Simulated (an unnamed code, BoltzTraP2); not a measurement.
**Band extrema and thermoelectric coefficients of TlBiSe2**

Aim: where do the bands of TlBiSe2 have their extrema, how heavy are electrons and holes, and what Seebeck coefficient follows?

Method: DFT LDA, scalar-relativistic, plane waves, PAW, in the unnamed code.

### 1. The starting structure

The structure is trigonal, space group R-3m (No. 166). The conventional cell has a = 4.282 Å, b = 4.282 Å, c = 22.755 Å, α = 90.00°, β = 90.00°, γ = 120.00°. Tl has 6 Se at 3.28 Å nearest. Nearest to Bi lie 6 Se at 2.97 Å. Se has 3 Bi at 2.97 Å and 3 Tl at 3.28 Å nearest. Farther neighbours and most contacts between anions are not listed.

### 2. A first look on a coarse mesh

A cheap first run: it tells metal from semiconductor and sets the mesh and the occupations of what follows.

File input.yaml:

```yaml
crystal:
  lattice:
    - [2.141164, 1.236202, 7.584981]
    - [-2.141164, 1.236202, 7.584981]
    - [0.0, -2.472403, 7.584981]
  atoms:
    - { symbol: Tl, position: [0.5, 0.5, 0.5] }
    - { symbol: Bi, position: [1.0, 0.0, 0.0] }
    - { symbol: Se, position: [0.738804, 0.738804, 0.738804] }
    - { symbol: Se, position: [0.261196, 0.261196, 0.261196] }
kpoints:
  mp_grid: { grid: [6, 6, 6] }
hamiltonian:
  xc: lda
scf:
  occupations: { method: gaussian, width: 0.1 }
output:
  forces: true
  stress: true
  eigenvalues: true
```

Command:

```console
> dft run input.yaml --threads 2 --pin off --max-ram 5120MiB --backend cpu --events-out ev --progress --plain --runs-dir out
```

Numbers of over 12 decimals in the logs are rounded to 6 here.

Log:

```text
basis.fft_grid_basis auto: the FFT boxes are laid along the combinations [[1, 0, -1], [0, 1, -1], [0, 0, 1]] of the cell's own vectors, 4.282, 4.282 and 7.978 Å long. The dense box has 30×30×54 points. Along the cell's own vectors, as sized, it would have 54×54×54, 3.24 times as many. Of the 12 symmetry operations that the crystal satisfies within crystal.symmetry.tolerance (time reversal apart; of a slab, those that [...]
Engine: dft, x86_64-unknown-linux-gnu
Pseudopotentials: kind: paw
Pseudopotential: Tl, paw, valence charge 13, recommended cutoff 420 eV (normal), Tl.paw
Pseudopotential: Bi, paw, valence charge 15, recommended cutoff 420 eV (normal), Bi.paw
Pseudopotential: Se, paw, valence charge 16, recommended cutoff 420 eV (normal), Se.paw
Functional definition: SPW92
  exchange = slater_x
  correlation = pw_c
Crystal: 4 atoms, lattice volume = 120.461 Å³
Basis set: ecut = 420 eV, 2347 PW (Γ), FFT grids on a1−a3, a2−a3, a3
Bands: 36, of which v1, the nominal top of the filled ones, is band 30 counted from 1 (29 counted from 0)
Symmetry: 12 space group operations
Space group: R-3m (ITA 166), of the structure as read, at distance tolerance 4.9e-5 Å
k-points: 32 of 216
Non-local potential: Tl, projectors of the file, l = 0: 2, l = 1: 2, l = 2: 2, l = 3: 1
Non-local potential: Bi, projectors of the file, l = 0: 2, l = 1: 2, l = 2: 2, l = 3: 2
Non-local potential: Se, projectors of the file, l = 0: 2, l = 1: 2, l = 2: 3, l = 3: 1
PAW form: soft (Blöchl's): semilocal exchange-correlation on the pseudo side does not see the compensation charge
PAW frozen core: Tl, regenerated for the run's functional, and the local potential with it (the file was generated under x = pbe(κ = 0.804, μ = 0.219515), c = pbe(β = 0.066725))
PAW frozen core: Bi, regenerated for the run's functional, and the local potential with it (the file was generated under x = pbe(κ = 0.804, μ = 0.219515), c = pbe(β = 0.066725))
PAW frozen core: Se, regenerated for the run's functional, and the local potential with it (the file was generated under x = pbe(κ = 0.804, μ = 0.219515), c = pbe(β = 0.066725))
PAW one-centre angular grid: Tl, 590 points (default); XC on 64 Gauss nodes
PAW one-centre angular grid: Bi, 590 points (default); XC on 64 Gauss nodes
PAW one-centre angular grid: Se, 590 points (default); XC on 64 Gauss nodes
Initial density: superposition of atomic densities (neutral atoms: chi_scale 0, normalization atom), corrected by the library's trained network
Initial wavefunctions: pseudopotential atomic-orbital guess
Functional: x = slater, c = lda
SCF iter   1: F=—  HF=-34000.497385 eV  |F-HF|=—  |Δ(HF+E_count)|=         —  Δρ=4.34e-3  dr2=2.30e-2  ethr=1.77e-3  ⟨swp⟩=7.2  Hψ=4803  notcnv=0
preconditioner: auto → Kerker (q_TF=auto, 2.429 Å⁻¹)  [metal: Δε(μ)=0.057 eV  Ē_g=10.489 eV  σ=0.100 eV  W_gap=0.31  n_scr=28 (ndim 8)  ℏωp=18.5 eV  f_vac=0.037  D(μ)=0.10/eV (n_scr^D=0)]
SCF iter   2: F=—  HF=-34000.490024 eV  |F-HF|=—  |Δ(HF+E_count)|=   7.36e-3  Δρ=2.48e-3  dr2=6.64e-3  ethr=3.83e-5  ⟨swp⟩=1.9  Hψ=1732  notcnv=0
SCF iter   3: F=—  HF=-34000.488301 eV  |F-HF|=—  |Δ(HF+E_count)|=   1.72e-3  Δρ=5.91e-4  dr2=8.75e-4  ethr=1.11e-5  ⟨swp⟩=2.0  Hψ=1288  notcnv=0  defer=2
SCF iter   4: F=—  HF=-34000.488150 eV  |F-HF|=—  |Δ(HF+E_count)|=   1.51e-4  Δρ=2.07e-4  dr2=2.17e-4  ethr=1.46e-6  ⟨swp⟩=2.0  Hψ=1353  notcnv=0
automatic band count: iteration 4 solves 35 bands in place of 36: the levels show a gap, and the empty bands left out lie too high to hold charge; the band table lists the bands solved (type scf.n_extra_bands for more)
SCF iter   5: F=—  HF=-34000.488122 eV  |F-HF|=—  |Δ(HF+E_count)|=   2.75e-5  Δρ=7.81e-5  dr2=5.21e-5  ethr=3.62e-7  ⟨swp⟩=2.7  Hψ=1899  notcnv=0
SCF iter   6: F=—  HF=-34000.488112 eV  |F-HF|=—  |Δ(HF+E_count)|=   1.02e-5  Δρ=3.46e-5  dr2=8.10e-6  ethr=8.68e-8  ⟨swp⟩=2.0  Hψ=2051  notcnv=0
SCF iter   7: F=—  HF=-34000.488109 eV  |F-HF|=—  |Δ(HF+E_count)|=   3.04e-6  Δρ=1.66e-5  dr2=8.39e-7  ethr=1.35e-8  ⟨swp⟩=2.0  Hψ=2065  notcnv=0
SCF iter   8: F=-34000.488109 eV  HF=-34000.488109 eV  |F-HF|=1.18e-8  |Δ(HF+E_count)|=   6.54e-8  Δρ=5.15e-6  dr2=5.53e-8  ethr=1.67e-10  ⟨swp⟩=5.8  Hψ=4548  notcnv=0
SCF 1 converged in 8 iterations: F = -34000.488109 eV  dr2 = 5.53e-8
  greatest PAW one-centre occupation: 1.000 electrons in one spin orbital (limit 2), on the Se atom at site 3 (counted from 0), in its partial waves of l = 2
SCF converged after 8 iterations
Free energy (F): -34000.488109 eV
Harris-Foulkes:  -34000.488109 eV  (|F-HF|=1.18e-8)
Internal energy: -34000.487698 eV  (E = F + TS)
E sigma→0 (E₀):  -34000.487904 eV
Entropy (-TS):   -0.000411 eV (-0.103 meV/atom)
Fermi energy:    7.920342 eV
--- Per-component energies (eV) ---
  E_band       = -920.182286
  E_kinetic    = 870.459682
  E_local      = -7707.009090  (includes V_loc(G=0)·N_el)
  E_nonlocal   = -290.741974
  E_hartree    = 3413.126143
  E_xc         = -586.691875
  E_vxc        = -484.460522  (∫ρ·V_xc dr)
  E_paw        = -23872.955199  (= ΣΔE_a)
  E_vpaw       = -134.679230  (= ΣTr[D̂ρ^β])
  E_aug_tail   = -0.001695  (compensation charges beyond the density's cutoff)
  E_ewald      = -5830.961967
  E_core_change = 4.288279  (= ΣΔE_core)
  E_smearing   = -0.000411  (= −TS)
  E_closure    = -0.000000  (closes the sum)
  Σ components = -34000.488109   (vs F -34000.488109, Δ=0.00e0)
--- Forces (eV/Å), atoms counted from 1 ---
  atom   1  Tl     0.00000000     0.00000000    -0.00000000
  atom   2  Bi    -0.00000000    -0.00000000     0.00000000
  atom   3  Se     0.00000000     0.00000000     0.03539222
  atom   4  Se     0.00000000    -0.00000000    -0.03539222
  max |Σ_I F_I| component: 1.39e-17 eV/Å
--- Stress (GPa, compression-positive) ---
       -2.967423       0.000000       0.000000
        0.000000      -2.967423      -0.000000
        0.000000      -0.000000      -3.346799
  P = ⅓ Tr σ = -3.0939 GPa (-30.939 kbar)
--- Band table (eV; the first three rows and the last of 32) ---
  k-point 0: bands = [... 26 lower, 5.9689, 6.6209, 6.6209, 7.8710, 7.9697, 9.4884, 9.4884, 12.8163, ... 1 higher]
  k-point 1: bands = [... 26 lower, 5.8555, 6.5536, 6.6261, 7.0669, 9.1809, 9.9938, 10.2565, 11.8712, ... 1 higher]
  k-point 2: bands = [... 26 lower, 5.5780, 6.1599, 6.3300, 6.6673, 9.6268, 10.1695, 10.7122, 11.8171, ... 1 higher]
  k-point 31: bands = [... 26 lower, 6.2808, 6.5254, 6.5254, 7.1379, 9.0855, 9.7546, 9.7546, 11.2310, ... 1 higher]
```

Run time: 1.2 s. Hardware: 2 threads of AMD EPYC 9R45, shared host; peak memory 0.51 GiB; 2.2 s of CPU time.

This step gave:

* free energy: -34000.4881 eV
* energy at zero smearing: -34000.4879 eV
* pressure: -3.094 GPa
* energy per atom: -8500.1220 eV
* volume per atom: 30.12 Å³
* VBM k: 0, 0, 0
* CBM k: 0, 0, 0
* gap on the ground-state mesh: 0.09870 eV
* direct gap on the ground-state mesh: 0.09870 eV

The cell starts stretched (-3.1 GPa), and the mesh shows a gap of 0.10 eV.

### 3. Relaxation

Band edges move by tens of meV for each per cent of volume, so cell and ions are relaxed before anything is read from the bands.

input.yaml, the sections that differ from step 2:

```yaml
kpoints:
  mp_grid: { grid: [12, 12, 12] }
scf:
  occupations: { method: gaussian, width: 0.01 }
output:
  forces: true
  stress: true
  eigenvalues: true
  write_density: true
  write_potential: true
  elf: true
  volumetric_format: npy
relax:
  adjacent_minimum: "off"
  f_tol: 0.005
  max_steps: 80
  cell: { stress_tol: 0.05 }
# crystal, hamiltonian: as in step 2
```

Log:

```text
[...]
Crystal: 4 atoms, lattice volume = 120.461 Å³
Basis set: ecut = 420 eV, 2347 PW (Γ), FFT grids on a1−a2, a2, −a2+a3
Bands: 36, of which v1, the nominal top of the filled ones, is band 30 counted from 1 (29 counted from 0)
Symmetry: 12 space group operations
[...]
k-points: 189 of 1728
[...]
SCF iter   1: F=—  HF=-34000.493135 eV  |F-HF|=—  |Δ(HF+E_count)|=         —  Δρ=4.29e-3  dr2=2.17e-2  ethr=1.77e-3  ⟨swp⟩=7.7  Hψ=28972  notcnv=0
[...]
SCF iter   7: F=-34000.484554 eV  HF=-34000.484554 eV  |F-HF|=1.70e-9  |Δ(HF+E_count)|=   4.86e-8  Δρ=2.79e-6  dr2=1.52e-8  ethr=1.67e-10  ⟨swp⟩=8.1  Hψ=44094  notcnv=0
SCF 1 converged in 7 iterations: F = -34000.484554 eV  dr2 = 1.52e-8
[...]
relax step   1: F+E_penalty+E_count = -34000.48455450 eV  Δ(F+E_penalty+E_count) = +0.000e0 eV  max|allowed force component| = 2.409e-2 eV/Å  Δτ_max = 0.0000 Å  P = -3.055 GPa  Ω = 120.461 Å³  (7 SCF iters, dr2 threshold 1.00e-7 eV, accepted)
Crystal: 4 atoms, lattice volume = 110.324 Å³
Basis set: ecut = 420 eV, 2113 PW (Γ), FFT grids on a1−a2, a2, −a2+a3
[...]
iter 1 solved again at ethr=6.84e-5 eV; its pass at ethr=3.10e-3 eV (dr2=4.11e-2 eV) is discarded
[...]
SCF iter   6: F=-34000.555637 eV  HF=-34000.555637 eV  |F-HF|=4.25e-8  |Δ(HF+E_count)|=   2.27e-7  Δρ=1.43e-5  dr2=2.98e-7  ethr=6.67e-10  ⟨swp⟩=7.4  Hψ=50080  notcnv=0
the search or the solves at the SCF's close seem to have found levels that the self-consistency loop had missed (the run counts 2). By its estimate they hold under 1e-12 electrons; where the run keeps them, the occupations were computed again with them
SCF 2 converged in 6 iterations: F = -34000.555637 eV  dr2 = 2.98e-7
relax step   2: F+E_penalty+E_count = -34000.55563666 eV  Δ(F+E_penalty+E_count) = -7.108e-2 eV  max|allowed force component| = 4.165e-1 eV/Å  Δτ_max = 0.0076 Å  P = +1.321 GPa  Ω = 110.324 Å³  energy of the carried Pulay correction = +1.816e-3 eV  (6 SCF iters, dr2 threshold 4.00e-7 eV, accepted)
Crystal: 4 atoms, lattice volume = 111.151 Å³
Basis set: ecut = 420 eV, 2161 PW (Γ), FFT grids on a1−a2, a2, −a2+a3
[...]
SCF iter   6: F=-34000.583598 eV  HF=-34000.583598 eV  |F-HF|=3.43e-8  |Δ(HF+E_count)|=   3.31e-7  Δρ=8.01e-6  dr2=1.36e-7  ethr=6.67e-10  ⟨swp⟩=10.4  Hψ=55225  notcnv=0
SCF 3 converged in 6 iterations: F = -34000.583598 eV  dr2 = 1.36e-7
  Residual-converged pass: ⟨swp⟩=1.0  Hψ=7562  notcnv=0  max |occ|·‖R‖ = 7.0e-9 eV (tolerance 1.0e-8 eV)  dr2=1.36e-7  dr2_onsite=3.51e-8  max |Δocc| = 7.7e-14
relax step   3: F+E_penalty+E_count = -34000.58359760 eV  Δ(F+E_penalty+E_count) = -2.796e-2 eV  max|allowed force component| = 4.559e-2 eV/Å  Δτ_max = 0.0675 Å  P = -0.060 GPa  Ω = 111.151 Å³  energy of the carried Pulay correction = +1.658e-3 eV  (6 SCF iters, dr2 threshold 4.00e-7 eV, accepted)
[...]
relax step   4: F+E_penalty+E_count = -34000.58541480 eV  Δ(F+E_penalty+E_count) = -1.817e-3 eV  max|allowed force component| = 2.394e-2 eV/Å  Δτ_max = 0.0009 Å  P = +0.040 GPa  Ω = 110.983 Å³  energy of the carried Pulay correction = +1.690e-3 eV  (4 SCF iters, dr2 threshold 4.00e-7 eV, accepted)
[...]
relax step   5: F+E_penalty+E_count = -34000.58752686 eV  Δ(F+E_penalty+E_count) = -2.112e-3 eV  max|allowed force component| = 5.977e-3 eV/Å  Δτ_max = 0.0016 Å  P = -0.021 GPa  Ω = 111.141 Å³  energy of the carried Pulay correction = +1.660e-3 eV  (4 SCF iters, dr2 threshold 2.65e-7 eV, accepted)
[...]
relax step   6: F+E_penalty+E_count = -34000.58756113 eV  Δ(F+E_penalty+E_count) = -3.427e-5 eV  max|allowed force component| = 5.093e-4 eV/Å  Δτ_max = 0.0017 Å  P = +0.009 GPa  Ω = 111.041 Å³  energy of the carried Pulay correction = +1.679e-3 eV  (5 SCF iters, dr2 threshold 2.23e-9 eV, accepted)
[...]
SCF iter   6: F=-34000.585956 eV  HF=-34000.585956 eV  |F-HF|=7.28e-12  |Δ(HF+E_count)|=  1.46e-11  Δρ=5.92e-8  dr2=4.82e-12  ethr=1.00e-12  ⟨swp⟩=6.0  Hψ=32041  notcnv=0
SCF 7 converged in 6 iterations: F = -34000.585956 eV  dr2 = 4.82e-12
relax step   7: F+E_penalty+E_count = -34000.58595647 eV  Δ(F+E_penalty+E_count) = +1.605e-3 eV  max|allowed force component| = 4.347e-4 eV/Å  Δτ_max = 0.0000 Å  P = +0.005 GPa  Ω = 111.041 Å³  stress off target by 6.18e-3 GPa  SCF on the basis re-selected at this cell (its energy is not comparable with the rows above)  (6 SCF iters)
basis re-selected at this cell: Δ(F+E_penalty+E_count) = +1.605e-3 eV, ΔP = -0.004 GPa vs the last step (what re-selecting the basis moved, of the pressure what is left beyond the Pulay correction that the steps carried, after the strain that the cell walked since its last selection, with what the two solves' SCF thresholds leave and, on support functions, any second-order correction that the steps lacked; it is no m [...]
SCF converged after 6 iterations
Free energy (F): -34000.585956 eV
[...]
Internal energy: -34000.585956 eV  (E = F + TS)
E sigma→0 (E₀):  -34000.585956 eV
Fermi energy:    9.191614 eV
[...]
--- Forces (eV/Å), atoms counted from 1 ---
  atom   1  Tl     0.00000000     0.00000000    -0.00000000
  atom   2  Bi     0.00000000     0.00000000     0.00000000
  atom   3  Se    -0.00000000     0.00000000     0.00043467
  atom   4  Se     0.00000000    -0.00000000    -0.00043467
  max |Σ_I F_I| component: 0.00e0 eV/Å
--- Stress (GPa, compression-positive) ---
        0.006183       0.000000       0.000000
        0.000000       0.006183      -0.000000
        0.000000      -0.000000       0.003170
  P = ⅓ Tr σ = 0.0052 GPa (0.052 kbar)
--- Band table (eV; the first three rows and the last of 189) ---
  k-point 0: bands = [... 26 lower, 6.9458, 7.6314, 7.6314, 9.0703, 9.3196, 10.5180, 10.5180, 14.2686, ... 2 higher]
  k-point 1: bands = [... 26 lower, 6.9433, 7.3344, 7.5913, 8.7916, 9.6026, 10.6888, 11.1948, 13.8021, ... 2 higher]
  k-point 2: bands = [... 26 lower, 6.8203, 7.4792, 7.8379, 8.1314, 10.4058, 11.0995, 11.5234, 13.2633, ... 2 higher]
  k-point 188: bands = [... 26 lower, 7.4577, 7.4775, 7.4775, 8.2939, 10.5372, 10.8939, 10.8939, 12.4152, ... 2 higher]
--- Relaxed structure (6 steps of the walk, 6 accepted, 1 SCFs on fresh bases) ---
  F+E_penalty+E_count = -34000.58595647 eV   max|allowed force component| = 4.347e-4 eV/Å   (the final SCF, on the basis selected at the relaxed cell)
  cell:  # Å, volume = 111.0410 Å³
    - [2.101926, 1.213548, 7.255341]
    - [-2.101926, 1.213548, 7.255341]
    - [0, -2.427095, 7.255341]
  atoms:
    - { symbol: Tl, position: [0.500000, 0.500000, 0.500000] }
    - { symbol: Bi, position: [1.0, 1.1102230246251565e-16, -5.551115123125783e-17] }
    - { symbol: Se, position: [0.742073, 0.742073, 0.742073] }
    - { symbol: Se, position: [0.257927, 0.257927, 0.257927] }
```

It took 47 s on 2 threads; peak memory 0.92 GiB.

Step by step:

```tsv
step	energy less that of the first step (eV)	largest force component (eV/Å)	pressure (GPa)	volume (Å³)
1	0.0000	0.0241	-3.06	120.46
2	-0.0711	0.4165	1.32	110.32
3	-0.0990	0.0456	-0.06	111.15
4	-0.1009	0.0239	0.04	110.98
5	-0.1030	0.0060	-0.02	111.14
6	-0.1030	0.0005	0.01	111.04
7*	-0.1014	0.0004	0.01	111.04
```

Relaxation steps marked * repeat the geometry before them on a plane-wave basis chosen anew for their cell, so energy and pressure can jump there.

Forces are held to the 12 operations that the run works with; a distortion that breaks them can't arise in this run.

```tsv
conventional cell, symmetrised	before	after	change
a (Å)	4.282	4.204	-1.8 %
b (Å)	4.282	4.204	-1.8 %
c (Å)	22.755	21.766	-4.3 %
volume (Å³/atom)	30.12	27.76	-7.8 %
```

The atoms that moved most (Å, as changes of fractional coordinates times the final cell):

```tsv
atom	dx	dy	dz	length
Se4	0.000	0.000	-0.071	0.071
Se3	0.000	0.000	0.071	0.071
```

Numbers from this step:

| Property | Result |
| --- | --- |
| free energy | -34000.5860 eV |
| pressure | 0.005178 GPa |
| energy per atom | -8500.1465 eV |
| volume per atom | 27.76 Å³ |
| VBM k | 0, -0.5, -0.5 |
| CBM k | 0, -0.5, -0.5 |
| gap on the ground-state mesh | 0.2048 eV |
| direct gap on the ground-state mesh | 0.2048 eV |

ELF in the ac plane of the conventional cell at fractional y = 0.333, with atoms of Tl and Bi and Se within 0.2 Å of it. It is the smooth field of the valence electrons, not physical close to the nuclei.

Ten even steps from '_' (0.02) to '@' (0.76), each cell a mean:
```
--======--::..__________..::
**##%%##**==::__________..==
--++**++==::::::------::::::
::..__....--====::..::--==--
::........--====--::::====--
++**####++--..::::::::::::::
++######**==::__________..--
----====--::..............::
------------++####%%%%##++==
==......==##@@@@**==**@@@@%%
--......::++%%@@@@@@@@@@%%**
::------::::..::======--::::
::::----::..______________..
==++++++==--..__________..--
++######**==----------------
::::::::::--++==------==++==
------------==++------====--
**##%%##**==::::::::::::::==
--======--::..__________..::
::------::::..____________..
::------::::::==++**++==::::
--..__..--**@@@@%%##%%@@@@##
==::....--##@@@@##++##@@@@%%
------------==++**##**++==--
```
Columns run along a (4.2 Å), rows up along c (21.8 Å), edges of the conventional cell, whose origin can differ from the input's. Atoms in or near the plane, at fractional coordinates: Tl at (0.67, 0.83), Bi at (0.67, 0.33), Se at (0.67, 0.08), Se at (0.67, 0.59).

Electrostatic potential energy in the ac plane of the conventional cell at fractional y = 0.333, with atoms of Tl and Bi and Se within 0.2 Å of it. With pseudopotentials it is smooth inside the atoms' cores, unlike the true potential.

Ten even steps from '0' (-35 eV) to '9' (13 eV), each cell a mean:
```
98888999999999
99999999999999
99999999888899
99999862000158
99999973111268
99999999999999
99999999999999
88888999999999
98888998777899
99999975676568
99999986666689
98889999999999
99899999999999
99999999999999
99999998777899
99999851000148
99999862101258
99999999888999
99999999999999
98889999999999
99999999999999
99999986666679
99999975666569
88888999888999
```
Columns run along a (4.2 Å; values clipped at the 3rd and 97th percentile), rows up along c (21.8 Å), edges of the conventional cell, whose origin can differ from the input's. Atoms in or near the plane, at fractional coordinates: Tl at (0.67, 0.83), Bi at (0.67, 0.33), Se at (0.67, 0.08), Se at (0.67, 0.59).

Valence density in the ac plane of the conventional cell at fractional y = 0.333, with atoms of Tl and Bi and Se within 0.2 Å of it. It is the smooth field of the valence electrons, not physical close to the nuclei.

Ten steps, logarithmic in the rise over the least value, from '_' (0 e/Å³) to '@' (22 e/Å³), each cell a mean:
```
..........__________________
..........__________________
____....______....::....____
__________..::==******++--..
__________..::==++**++==--..
__......________......______
..........__________________
..........__________________
................::::::......
__________..::++%%@@%%++--..
__________....--++**++--::..
__........__________________
__......____________________
__........__________________
..................::........
__________..::++**##**++--..
..________..::==******++--..
............____........____
__......____________________
__........__________________
__......________......______
__________..::==**%%##==::..
..________..::==##@@%%++::..
............................
```
Columns run along a (4.2 Å), rows up along c (21.8 Å), edges of the conventional cell, whose origin can differ from the input's. Atoms in or near the plane, at fractional coordinates: Tl at (0.67, 0.83), Bi at (0.67, 0.33), Se at (0.67, 0.08), Se at (0.67, 0.59).

(Part 1 of 3 ends here.)

[Launcher and loader lines and one remark on files are left out of these logs.]

[Logs are printed without paths, hosts, clocks, repeated set-up lines and the standing remarks that a program may print on its own settings, such as how far it seeks lower states.]

[Hosts, paths, dates, database ids (printed as entryN), source tags and the programs' standing remarks are cut or masked in the printed files.]
